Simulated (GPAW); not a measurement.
# A resonance of the O K edge of BaTiO3 (Pm-3m) against bond length

The cell was scaled uniformly, with the atoms at fixed fractional places, and the O K spectrum of atom 3 (2 Ti at 2.00 Å (linear, site symmetry 4/mmm) at V × 1) was computed each time (GPAW, LDA, full core hole (charged cell), 10-atom cell with 5.7 Å between holes, 6×6×6 k points, dipole transitions, Gaussian full width 0.9 eV up to 4 eV, rising linearly to 3.5 eV at 25 eV). One of the maxima over 12 eV that can be followed through the series is drawn at random; its energy counts from each run's own zero, the lowest empty level, and is refined by a parabola through three grid points.

| volume | nearest distance R (Å) | maximum (eV) |
| --- | --- | --- |
| V × 0.94 | 1.962 | 13.14 |
| V × 0.97 | 1.983 | ? |
| V × 1 | 2.003 | 12.53 |
| V × 1.09 | 2.061 | 11.80 |

Question: A scattering resonance should follow E = a + b/R². Fit this to the given rows and predict the maximum at V × 0.97.

With x = 1/R²: 0.25978, 0.24925 and 0.23542 Å⁻², mean 0.24815; the mean of E is 12.490 eV. Σ(x − x̄)(E − Ē) = 0.01639 and Σ(x − x̄)² = 0.0002985, so b = 54.9 eV Å² and a = 12.490 − 54.9 × 0.24815 = -1.13 eV. The line passes the given rows within 0.02 eV. At R = 1.983 Å, x = 0.25430 and E = 12.83 eV. The run gives 12.82 eV: the interpolation misses by +0.01 eV, against a total move of 1.34 eV over the series. The offset a shouldn't be read as the rule's energy origin: the zero itself moves with volume. Over so small a range of R any smooth trend fits this form. The holes are only 5.7 Å apart, so the shape is probably not converged with cell size; no larger cell was run here. The mesh is coarse (0.26 Å⁻¹ between points), so small maxima may be mesh ripples.

Wall times in the study that this comes from, which may hold more runs than are used here (GPAW, LDA, BaTiO3, cutoff 500 eV), all on 2 MPI ranks of Arm Neoverse V2, shared host:

| run | atoms | k-mesh | spectrum's k-mesh | empty bands | core hole | wall time |
| --- | --- | --- | --- | --- | --- | --- |
| SCF | 5 | 6×6×6 | – | – | – | 19 s |
| core-level spectrum | 10 | 5×5×5 | 6×6×6 | 90 | FCH | 2.9 min |
| core-level spectrum | 10 | 5×5×5 | 6×6×6 | 85 | FCH | 2.7 min |
| core-level spectrum | 10 | 5×5×5 | 6×6×6 | 87 | FCH | 2.9 min |
| core-level spectrum | 10 | 5×5×5 | 6×6×6 | 96 | FCH | 3 min |

[Hosts, paths, dates, database ids (printed as entryN), source tags and the programs' standing remarks are cut or masked in the printed files.]

[Lists of maxima count a maximum above −3 eV only where it reaches 4 % of the highest in the window and stands out from its surroundings by 2 % of it (1.5 % where it reaches 55 %); shoulders and weaker maxima are passed over, and of the rest the first, up to two pre-edge ones and the few strongest are named.]
